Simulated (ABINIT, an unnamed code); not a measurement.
# Quasiparticle gap of Cu2O (Cuprite) in ABINIT, part 2 of 3

Aim: the G0W0 gap of Cu2O (Cuprite) on LDA, step by step.

ABINIT 10.8.3; LDA and many-body steps on it, plane waves. Known limits of the many-body steps: not at the basis limit; d shell near the gap, gap tends to lie low; coarse k mesh.

So far. Step 2 (Ground state): The gap is direct, at Γ.

The database entry behind the starting cell differs from later determinations by our own check (0.1 to 0.3 % short, probably kX units), so it need not match the best structure at ambient conditions.

In doubt: a PseudoDojo file used here is known to give poor structures and forces, which bears on pressures, cells, forces and phonons.

## Step 3: Bands along the symmetry lines

Level of this step: DFT, LDA, plane waves, norm-conserving pseudopotentials (ABINIT).

The cheap functional maps the bands first; the places of the edges decide which points the dearer methods must see.

Contents of run.abi:

```
acell 3*1.0 Angstrom
rprim 
  4.260000000000 0.000000000000 0.000000000000
  0.000000000000 4.260000000000 0.000000000000
  0.000000000000 0.000000000000 4.260000000000
ntypat 2
znucl 29 8
natom 6
typat 1 1 1 1 2 2
xred 
  0.250000000000 0.250000000000 0.250000000000
  0.250000000000 0.750000000000 0.750000000000
  0.750000000000 0.750000000000 0.250000000000
  0.750000000000 0.250000000000 0.750000000000
  0.000000000000 0.000000000000 0.000000000000
  0.500000000000 0.500000000000 0.500000000000
pp_dirpath "pseudos"
pseudos "Cu.upf, O.upf"
ecut 38
iscf -2
irdden 1
kptopt 0
nkpt 50
kpt 
  0.00000000 0.00000000 0.00000000
  0.00000000 0.06250000 0.00000000
  0.00000000 0.12500000 0.00000000
  0.00000000 0.18750000 0.00000000
  0.00000000 0.25000000 0.00000000
  0.00000000 0.31250000 0.00000000
  0.00000000 0.37500000 0.00000000
  0.00000000 0.43750000 0.00000000
  0.00000000 0.50000000 0.00000000
  0.06250000 0.50000000 0.00000000
  0.12500000 0.50000000 0.00000000
  0.18750000 0.50000000 0.00000000
  0.25000000 0.50000000 0.00000000
  0.31250000 0.50000000 0.00000000
  0.37500000 0.50000000 0.00000000
  0.43750000 0.50000000 0.00000000
  0.50000000 0.50000000 0.00000000
  0.43750000 0.43750000 0.00000000
  0.37500000 0.37500000 0.00000000
  0.31250000 0.31250000 0.00000000
  0.25000000 0.25000000 0.00000000
  0.18750000 0.18750000 0.00000000
  0.12500000 0.12500000 0.00000000
  0.06250000 0.06250000 0.00000000
  0.00000000 0.00000000 0.00000000
  0.06250000 0.06250000 0.06250000
  0.12500000 0.12500000 0.12500000
  0.18750000 0.18750000 0.18750000
  0.25000000 0.25000000 0.25000000
  0.31250000 0.31250000 0.31250000
  0.37500000 0.37500000 0.37500000
  0.43750000 0.43750000 0.43750000
  0.50000000 0.50000000 0.50000000
  0.43750000 0.50000000 0.43750000
  0.37500000 0.50000000 0.37500000
  0.31250000 0.50000000 0.31250000
  0.25000000 0.50000000 0.25000000
  0.18750000 0.50000000 0.18750000
  0.12500000 0.50000000 0.12500000
  0.06250000 0.50000000 0.06250000
  0.00000000 0.50000000 0.00000000
  0.50000000 0.50000000 0.50000000
  0.50000000 0.50000000 0.43750000
  0.50000000 0.50000000 0.37500000
  0.50000000 0.50000000 0.31250000
  0.50000000 0.50000000 0.25000000
  0.50000000 0.50000000 0.18750000
  0.50000000 0.50000000 0.12500000
  0.50000000 0.50000000 0.06250000
  0.50000000 0.50000000 0.00000000
istwfk *1
nband 51
nbdbuf 2
tolwfr 1e-08
nstep 40
prtwf 0
prtvol 0
indata_prefix "in"
outdata_prefix "out"
tmpdata_prefix "tmp"
```

Run with:

```
$ OMP_NUM_THREADS=1 mpirun -n 16 abinit run.abi > log
```

Numbers of over 12 decimals in the logs are rounded to 6 here.

Output:

```text
.Version 10.8.3 of ABINIT. v10.8.2 released Aug 2026.

 Symmetries : space group Pn -3 m (#224); Bravais cP (primitive cubic)
[... echo of the input left out ...]
== DATASET  1 ==================================================================
-   mpi_nproc: 16, omp_nthreads: 1 (-1 if OMP is not activated)
-    --> not optimal distribution: autoparal keyword recommended in input file <--

--- !DatasetInfo
iteration_state: {dtset: 1, }
dimensions: {natom: 6, nkpt: 50, mband: 51, nsppol: 1, nspinor: 1, nspden: 1, mpw: 5904, }
cutoff_energies: {ecut:  38.0, pawecutdg:  -1.0, }
electrons: {nelect:   8.80000000E+01, charge:   0.00000000E+00, occopt:   1.00000000E+00, tsmear:   1.00000000E-02, }

 Real(R)+Recip(G) space primitive vectors, cartesian coordinates (Bohr,Bohr^-1):
 R(1)=  8.0502333  0.0000000  0.0000000  G(1)=  0.1242200  0.0000000  0.0000000
 R(2)=  0.0000000  8.0502333  0.0000000  G(2)=  0.0000000  0.1242200  0.0000000
 R(3)=  0.0000000  0.0000000  8.0502333  G(3)=  0.0000000  0.0000000  0.1242200
 Unit cell volume ucvol=  5.2170548E+02 bohr^3
 Angles (23,13,12)=  9.00000000E+01  9.00000000E+01  9.00000000E+01 degrees

 getcut: wavevector=  0.0000  0.0000  0.0000  ngfft=  48  48  48
         ecut(hartree)=     38.000   => boxcut(ratio)=   2.14870

--- Pseudopotential description ------------------------------------------------
- Cu Generated using ONCVPSP code by D. R. Hamann
- 29.00000  19.00000  180309                  znucl, zion, pspdat
12 -1012 2 -1 1456                            pspcod,pspxc,lmax,lloc,mmax
     nproj     2     2     2
  pspatm : epsatm=   21.75811831
         --- l  ekb(1:nproj) -->
             0    4.991760   -0.405763
             1   -3.530089   -0.777937
             2   -6.934749   -2.529723
 pspatm: atomic psp has been read  and splines computed

- O Generated using ONCVPSP code by D. R. Hamann
-  8.00000   6.00000  201201                  znucl, zion, pspdat
12 -1012 2 -1 926                             pspcod,pspxc,lmax,lloc,mmax
     nproj     2     2     1
  pspatm : epsatm=    6.27558587
         --- l  ekb(1:nproj) -->
[...]
2   -1.033686
 pspatm: atomic psp has been read  and splines computed

--------------------------------------------------------------------------------

================================================================================
 prteigrs : about to open file out_EIG
 Non-SCF case, kpt    1 (  0.00000  0.00000  0.00000), residuals and eigenvalues=
  6.51E-09  2.56E-09  4.33E-09  7.87E-09  6.00E-09  9.66E-10  2.11E-09  2.99E-09
  2.18E-09  8.44E-09  1.49E-09  3.27E-09  5.10E-09  2.07E-09  3.83E-09  6.37E-09
  3.50E-09  3.86E-09  1.91E-09  4.53E-09  7.05E-09  2.77E-09  2.33E-09  2.61E-09
[...]
-3.8781E+00 -3.8781E+00 -3.8781E+00 -3.8781E+00 -2.3361E+00 -2.3356E+00
 -2.3356E+00 -2.3356E+00 -2.3256E+00 -2.3256E+00 -2.3253E+00 -2.3253E+00
[...]
Non-SCF case, kpt   50 (  0.50000  0.50000  0.00000), residuals and eigenvalues=
[...]
1.4374E-01  1.4374E-01  1.5761E-01  1.5761E-01  1.6680E-01  1.6680E-01
  1.8579E-01  1.8579E-01  2.7989E-01  2.7989E-01  3.4990E-01  3.4990E-01
[...]
--- !ResultsGS
iteration_state: {dtset: 1, }
comment   : Summary of ground state results
lattice_vectors:
- [  8.0502333,   0.0000000,   0.0000000, ]
- [  0.0000000,   8.0502333,   0.0000000, ]
- [  0.0000000,   0.0000000,   8.0502333, ]
lattice_lengths: [   8.05023,    8.05023,    8.05023, ]
lattice_angles: [ 90.000,  90.000,  90.000, ] # degrees, (23, 13, 12)
lattice_volume:   5.2170548E+02
convergence: {deltae:  0.000E+00, res2:  0.000E+00, residm:  9.976E-09, diffor:  0.000E+00, }
etotal    :  -7.90766487E+02
entropy   :   0.00000000E+00
fermie    :   2.10374733E-01
cartesian_stress_tensor: null
pressure_GPa: null
xred      :
- [  2.5000E-01,   2.5000E-01,   2.5000E-01, Cu]
- [  2.5000E-01,   7.5000E-01,   7.5000E-01, Cu]
- [  7.5000E-01,   7.5000E-01,   2.5000E-01, Cu]
- [  7.5000E-01,   2.5000E-01,   7.5000E-01, Cu]
- [  0.0000E+00,   0.0000E+00,   0.0000E+00,  O]
- [  5.0000E-01,   5.0000E-01,   5.0000E-01,  O]
cartesian_forces: null
force_length_stats: {min: null, max: null, mean: null, }

 Integrated electronic density in atomic spheres:
 ------------------------------------------------
 Atom  Sphere_radius  Integrated_density
[...]
================================================================================

 ----iterations are completed or convergence reached----

 Mean square residual over all n,k,spin=   50.465E-10; max=  99.763E-10
 reduced coordinates (array xred) for    6 atoms
[...]
cartesian coordinates (angstrom) at end:
    1      1.065000     1.065000     1.065000
    2      1.065000     3.195000     3.195000
    3      3.195000     3.195000     1.065000
    4      3.195000     1.065000     3.195000
    5      0.000000     0.000000     0.000000
    6      2.130000     2.130000     2.130000
 length scales=  1.889726125908  1.889726125908  1.889726125908 bohr
              =  1.000000000000  1.000000000000  1.000000000000 angstroms
 prteigrs : about to open file out_EIG
 Eigenvalues (hartree) for nkpt=  50  k points:
 kpt#   1, nband= 51, wtk=  1.00000, kpt=  0.0000  0.0000  0.0000 (reduced coord)
[...]
kpt#   2, nband= 51, wtk=  1.00000, kpt=  0.0000  0.0625  0.0000 (reduced coord)
[...]
kpt#   3, nband= 51, wtk=  1.00000, kpt=  0.0000  0.1250  0.0000 (reduced coord)
[...]
kpt#  49, nband= 51, wtk=  1.00000, kpt=  0.5000  0.5000  0.0625 (reduced coord)
[...]
0.44552    0.44552    0.53060
 kpt#  50, nband= 51, wtk=  1.00000, kpt=  0.5000  0.5000  0.0000 (reduced coord)
[...]
0.13082    0.13082    0.14150    0.14150    0.14374    0.14374    0.15761    0.15761
   0.16680    0.16680    0.18579    0.18579    0.27989    0.27989    0.34990    0.34990
   0.45645    0.45645    0.51596

== END DATASET(S) ==============================================================
================================================================================

 -outvars: echo values of variables after computation  --------
            nband          51
             nkpt          50
          spgroup         224
 [... the other variables as echoed above ...]

 Calculation completed.
```

This step gave:

```yaml
gap: 0.5080 eV
k_of_the_valence_top: 0, 0, 0
k_of_the_conduction_bottom: 0, 0, 0
least_direct_gap: 0.5080 eV
```

The gap is 0.508 eV, as in the run before at this level.

Electronic bands along the path, in eV, zero at the top of the highest filled band:

| point | band 41 | band 42 | band 43 | band 44 | band 45 | band 46 | band 47 | band 48 |
| --- | --- | --- | --- | --- | --- | --- | --- | --- |
| Γ | -1.45 | 0.00 | 0.00 | 0.00 | 0.51 | 1.19 | 1.19 | 7.82 |
| halfway | -1.50 | -1.36 | -0.16 | -0.16 | 1.03 | 2.13 | 2.56 | 6.96 |
| X | -1.17 | -1.17 | -0.42 | -0.42 | 2.23 | 2.23 | 4.21 | 4.21 |
| halfway | -1.22 | -1.22 | -0.56 | -0.56 | 2.21 | 2.21 | 3.87 | 3.87 |
| M | -1.19 | -1.19 | -0.67 | -0.67 | 1.89 | 1.89 | 3.80 | 3.80 |
| halfway | -1.46 | -1.21 | -0.57 | -0.30 | 1.44 | 2.51 | 3.13 | 5.35 |
| Γ | -1.45 | 0.00 | 0.00 | 0.00 | 0.51 | 1.19 | 1.19 | 7.82 |
| halfway | -1.47 | -0.84 | -0.84 | -0.50 | 1.83 | 3.12 | 3.12 | 4.57 |
| R | -1.05 | -0.54 | -0.54 | -0.54 | 2.40 | 2.40 | 2.40 | 4.81 |
| halfway | -1.23 | -1.07 | -0.73 | -0.57 | 2.28 | 2.86 | 3.05 | 4.44 |
| X | -1.17 | -1.17 | -0.42 | -0.42 | 2.23 | 2.23 | 4.21 | 4.21 |
| jump to R | -1.05 | -0.54 | -0.54 | -0.54 | 2.40 | 2.40 | 2.40 | 4.81 |
| halfway | -0.93 | -0.93 | -0.91 | -0.58 | 1.74 | 3.25 | 3.25 | 3.45 |
| M | -1.19 | -1.19 | -0.67 | -0.67 | 1.89 | 1.89 | 3.80 | 3.80 |

## Step 4: Empty states on the mesh, 4×4×4 mesh, 437 bands

The sums over transitions need many empty states on a uniform mesh; this step solves for them.

Contents of run.abi:

```
acell 3*1.0 Angstrom
rprim 
  4.260000000000 0.000000000000 0.000000000000
  0.000000000000 4.260000000000 0.000000000000
  0.000000000000 0.000000000000 4.260000000000
ntypat 2
znucl 29 8
natom 6
typat 1 1 1 1 2 2
xred 
  0.250000000000 0.250000000000 0.250000000000
  0.250000000000 0.750000000000 0.750000000000
  0.750000000000 0.750000000000 0.250000000000
  0.750000000000 0.250000000000 0.750000000000
  0.000000000000 0.000000000000 0.000000000000
  0.500000000000 0.500000000000 0.500000000000
pp_dirpath "pseudos"
pseudos "Cu.upf, O.upf"
ecut 38
ngkpt 4 4 4
nshiftk 1
shiftk 0 0 0
kptopt 1
chksymbreak 0
iscf -2
irdden 1
istwfk *1
nband 437
nbdbuf 38
tolwfr 1e-09
nstep 60
prtvol 0
indata_prefix "in"
outdata_prefix "out"
tmpdata_prefix "tmp"
```

Output:

```text
.Version 10.8.3 of ABINIT. v10.8.2 released Aug 2026.

 Symmetries : space group Pn -3 m (#224); Bravais cP (primitive cubic)
[... echo of the input left out ...]
== DATASET  1 ==================================================================
-   mpi_nproc: 16, omp_nthreads: 1 (-1 if OMP is not activated)
-    --> not optimal distribution: autoparal keyword recommended in input file <--

--- !DatasetInfo
iteration_state: {dtset: 1, }
dimensions: {natom: 6, nkpt: 10, mband: 437, nsppol: 1, nspinor: 1, nspden: 1, mpw: 5904, }
cutoff_energies: {ecut:  38.0, pawecutdg:  -1.0, }
electrons: {nelect:   8.80000000E+01, charge:   0.00000000E+00, occopt:   1.00000000E+00, tsmear:   1.00000000E-02, }

 Real(R)+Recip(G) space primitive vectors, cartesian coordinates (Bohr,Bohr^-1):
 R(1)=  8.0502333  0.0000000  0.0000000  G(1)=  0.1242200  0.0000000  0.0000000
 R(2)=  0.0000000  8.0502333  0.0000000  G(2)=  0.0000000  0.1242200  0.0000000
 R(3)=  0.0000000  0.0000000  8.0502333  G(3)=  0.0000000  0.0000000  0.1242200
 Unit cell volume ucvol=  5.2170548E+02 bohr^3
 Angles (23,13,12)=  9.00000000E+01  9.00000000E+01  9.00000000E+01 degrees

 getcut: wavevector=  0.0000  0.0000  0.0000  ngfft=  48  48  48
         ecut(hartree)=     38.000   => boxcut(ratio)=   2.14870

--- Pseudopotential description ------------------------------------------------
- Cu Generated using ONCVPSP code by D. R. Hamann
- 29.00000  19.00000  180309                  znucl, zion, pspdat
12 -1012 2 -1 1456                            pspcod,pspxc,lmax,lloc,mmax
     nproj     2     2     2
  pspatm : epsatm=   21.75811831
         --- l  ekb(1:nproj) -->
             0    4.991760   -0.405763
             1   -3.530089   -0.777937
             2   -6.934749   -2.529723
 pspatm: atomic psp has been read  and splines computed

- O Generated using ONCVPSP code by D. R. Hamann
-  8.00000   6.00000  201201                  znucl, zion, pspdat
12 -1012 2 -1 926                             pspcod,pspxc,lmax,lloc,mmax
     nproj     2     2     1
  pspatm : epsatm=    6.27558587
         --- l  ekb(1:nproj) -->
[...]
2   -1.033686
 pspatm: atomic psp has been read  and splines computed

--------------------------------------------------------------------------------

================================================================================
 prteigrs : about to open file out_EIG
 Non-SCF case, kpt    1 (  0.00000  0.00000  0.00000), residuals and eigenvalues=
  3.94E-11  3.07E-11  3.72E-11  5.60E-11  8.24E-11  4.58E-11  9.16E-11  1.15E-10
  7.62E-11  9.34E-11  9.17E-11  7.25E-11  1.00E-10  7.55E-11  7.98E-11  9.98E-11
  4.18E-11  3.06E-11  1.96E-10  2.39E-10  4.90E-10  1.51E-10  1.49E-10  2.44E-10
[...]
3.35E-04  1.78E-04  2.30E-04  2.81E-04  1.24E-03
 -3.8781E+00 -3.8781E+00 -3.8781E+00 -3.8781E+00 -2.3361E+00 -2.3356E+00
 -2.3356E+00 -2.3356E+00 -2.3256E+00 -2.3256E+00 -2.3253E+00 -2.3253E+00
 -2.3253E+00 -2.3252E+00 -2.3252E+00 -2.3252E+00 -5.2083E-01 -4.9142E-01
[...]
5.9270E+00  5.9270E+00  5.9419E+00  5.9419E+00  5.9419E+00  5.9420E+00
  5.9420E+00  5.9422E+00  5.9673E+00  5.9674E+00  5.9691E+00  5.9782E+00
  5.9787E+00  5.9900E+00  5.9918E+00  6.0010E+00  6.0096E+00
 prteigrs : prtvol=0 or 1, do not print more k-points.

--- !ResultsGS
iteration_state: {dtset: 1, }
comment   : Summary of ground state results
lattice_vectors:
- [  8.0502333,   0.0000000,   0.0000000, ]
- [  0.0000000,   8.0502333,   0.0000000, ]
- [  0.0000000,   0.0000000,   8.0502333, ]
lattice_lengths: [   8.05023,    8.05023,    8.05023, ]
lattice_angles: [ 90.000,  90.000,  90.000, ] # degrees, (23, 13, 12)
lattice_volume:   5.2170548E+02
convergence: {deltae:  0.000E+00, res2:  0.000E+00, residm:  9.954E-10, diffor:  0.000E+00, }
etotal    :  -7.90766487E+02
entropy   :   0.00000000E+00
fermie    :   2.10374733E-01
cartesian_stress_tensor: null
pressure_GPa: null
xred      :
- [  2.5000E-01,   2.5000E-01,   2.5000E-01, Cu]
- [  2.5000E-01,   7.5000E-01,   7.5000E-01, Cu]
- [  7.5000E-01,   7.5000E-01,   2.5000E-01, Cu]
- [  7.5000E-01,   2.5000E-01,   7.5000E-01, Cu]
- [  0.0000E+00,   0.0000E+00,   0.0000E+00,  O]
- [  5.0000E-01,   5.0000E-01,   5.0000E-01,  O]
cartesian_forces: null
force_length_stats: {min: null, max: null, mean: null, }

 Integrated electronic density in atomic spheres:
 ------------------------------------------------
 Atom  Sphere_radius  Integrated_density
[...]
================================================================================

 ----iterations are completed or convergence reached----

 Mean square residual over all n,k,spin=   32.662E-11; max=  99.537E-11
 reduced coordinates (array xred) for    6 atoms
[...]
0.000000000000      0.000000000000      0.000000000000
       0.500000000000      0.500000000000      0.500000000000

 cartesian coordinates (angstrom) at end:
    1      1.065000     1.065000     1.065000
    2      1.065000     3.195000     3.195000
    3      3.195000     3.195000     1.065000
    4      3.195000     1.065000     3.195000
    5      0.000000     0.000000     0.000000
    6      2.130000     2.130000     2.130000
 length scales=  1.889726125908  1.889726125908  1.889726125908 bohr
              =  1.000000000000  1.000000000000  1.000000000000 angstroms
 prteigrs : about to open file out_EIG
 Eigenvalues (hartree) for nkpt=  10  k points:
 kpt#   1, nband=437, wtk=  0.01563, kpt=  0.0000  0.0000  0.0000 (reduced coord)
[...]
5.91735    5.92447    5.92447    5.92448    5.92698    5.92702    5.94193    5.94194
   5.94195    5.94196    5.94197    5.94218    5.96728    5.96737    5.96912    5.97821
   5.97873    5.99000    5.99178    6.00097    6.00956
 prteigrs : prtvol=0 or 1, do not print more k-points.

== END DATASET(S) ==============================================================
================================================================================

 -outvars: echo values of variables after computation  --------
            nband         437
             nkpt          10
          spgroup         224
 [... the other variables as echoed above ...]

 Calculation completed.
```

This step gave:

```
gap                                                           : 0.5080 eV
k of the valence top                                          : 0, 0, 0
k of the conduction bottom                                    : 0, 0, 0
least direct gap                                              : 0.5080 eV
k points computed                                             : 10
lowest point of the top converged band, above the valence top : 149.0471 eV
```

On this mesh the gap is 0.508 eV.

## Step 5: Screening, 4×4×4 mesh, 399 bands, screening to 217.7 eV

The RPA dielectric matrix is built and inverted for each q.

This step: RPA screening on LDA, plane waves, norm-conserving pseudopotentials.

Changes to run.abi since step 4:

```diff
@@ -24,10 +24,11 @@
 chksymbreak 0
-iscf -2
-irdden 1
 istwfk *1
-nband 437
-nbdbuf 38
-tolwfr 1e-09
-nstep 60
-prtvol 0
+occopt 1
+irdwfk 1
+optdriver 3
+nband 399
+ecuteps 8
+inclvkb 2
+awtr 1
+symchi 1
 indata_prefix "in"
```

Output:

```text
.Version 10.8.3 of ABINIT. v10.8.2 released Aug 2026.

 Symmetries : space group Pn -3 m (#224); Bravais cP (primitive cubic)
[... echo of the input left out ...]
== DATASET  1 ==================================================================
-   mpi_nproc: 16, omp_nthreads: 1 (-1 if OMP is not activated)

--- !DatasetInfo
iteration_state: {dtset: 1, }
dimensions: {natom: 6, nkpt: 10, mband: 399, nsppol: 1, nspinor: 1, nspden: 1, mpw: 5904, }
cutoff_energies: {ecut:  38.0, pawecutdg:  -1.0, }
electrons: {nelect:   8.80000000E+01, charge:   0.00000000E+00, occopt:   1.00000000E+00, tsmear:   1.00000000E-02, }

 SCREENING: Calculation of the susceptibility and dielectric matrices

 Based on a program developped by R.W. Godby, V. Olevano, G. Onida, and L. Reining.
 Incorporated in ABINIT by V. Olevano, G.-M. Rignanese, and M. Torrent.
.Using double precision arithmetic ; gwpc =  8

[... cell and pseudopotentials left out ...]
--------------------------------------------------------------------------------

 ==== K-mesh for the wavefunctions ====
 Number of points in the irreducible wedge :    10
[... list of points left out ...]
 Together with 48 symmetry operations and time-reversal symmetry
 yields    64 points in the full Brillouin Zone.

 ==== Q-mesh for the screening function ====
 Number of points in the irreducible wedge :    10
[... list of points left out ...]
 Together with 48 symmetry operations and time-reversal symmetry
 yields    64 points in the full Brillouin Zone.

 setmesh: FFT mesh size selected  =    36x   36x   36
          total number of points  =        46656

 vcoul_init : cutoff-mode = AUXILIARY_FUNCTION
 q-points for optical limit:   1
     1)      0.000010    0.000020    0.000030

- screening: taking advantage of time-reversal symmetry
- Maximum band index for partially occupied states nbvw = 44
- Remaining bands to be divided among processors   nbcw = 355
- Number of bands treated by each node ~22

 Number of electrons calculated from density =   88.0000; Expected =   88.0000
 average of density, n =  0.168678
 r_s =    1.1228
 omega_plasma =   39.6172 [eV]

 calculating chi0 at frequencies [eV] :
  1    0.000000E+00    0.000000E+00
  2    0.000000E+00    3.961724E+01

--------------------------------------------------------------------------------
  q-point number  1        q = ( 0.000000, 0.000000, 0.000000) [r.l.u.]
--------------------------------------------------------------------------------
[... chi0 elements left out ...]
 For q-point:  0.000010 0.000020 0.000030
  dielectric constant =  11.3802
  dielectric constant without local fields =  12.1143

  Average fulfillment of the sum rule on Im[epsilon] for q-point    1 :     63.22  [%]
[... wings left out ...]
  q-point number  2        q = ( 0.250000, 0.000000, 0.000000) [r.l.u.]
--------------------------------------------------------------------------------
[... chi0 elements left out ...]
  Average fulfillment of the sum rule on Im[epsilon] for q-point    2 :     70.34  [%]

 [... 8 further q-points ...]
```

This step gave:

| Quantity | Value |
| --- | --- |
| ε∞ with local fields, on this mesh, along the program's q direction | 11.38 |
| the same without local fields | 12.11 |
| plasma frequency | 39.62 eV |
| plane waves in the screening matrix | 587 |

Local fields lower ε∞ by 6 %.

[end of part 2 of 3]

[Paths, hosts, dates, memory and timing lines, banners, echoed tables and standing remarks are left out of the program output.]

[Logs are printed without paths, hosts, clocks, repeated set-up lines and the standing remarks that a program may print on its own settings, such as how far it seeks lower states.]

[Runs of the session that timed out or met a known fault of the program may be left out.]

[Hosts, paths, dates, database ids (printed as entryN), source tags and the programs' standing remarks are cut or masked in the printed files.]

[G0W0 gaps are taken among the corrected bands and points alone; a level outside them can change the order at an edge.]

[Where the unnamed code stands beside ABINIT at settings called matched, ABINIT's density can come from a denser mesh and the files from another edition; pairs whose starting gaps differed by over 0.03 eV were left out, so agreement reads better than it is.]
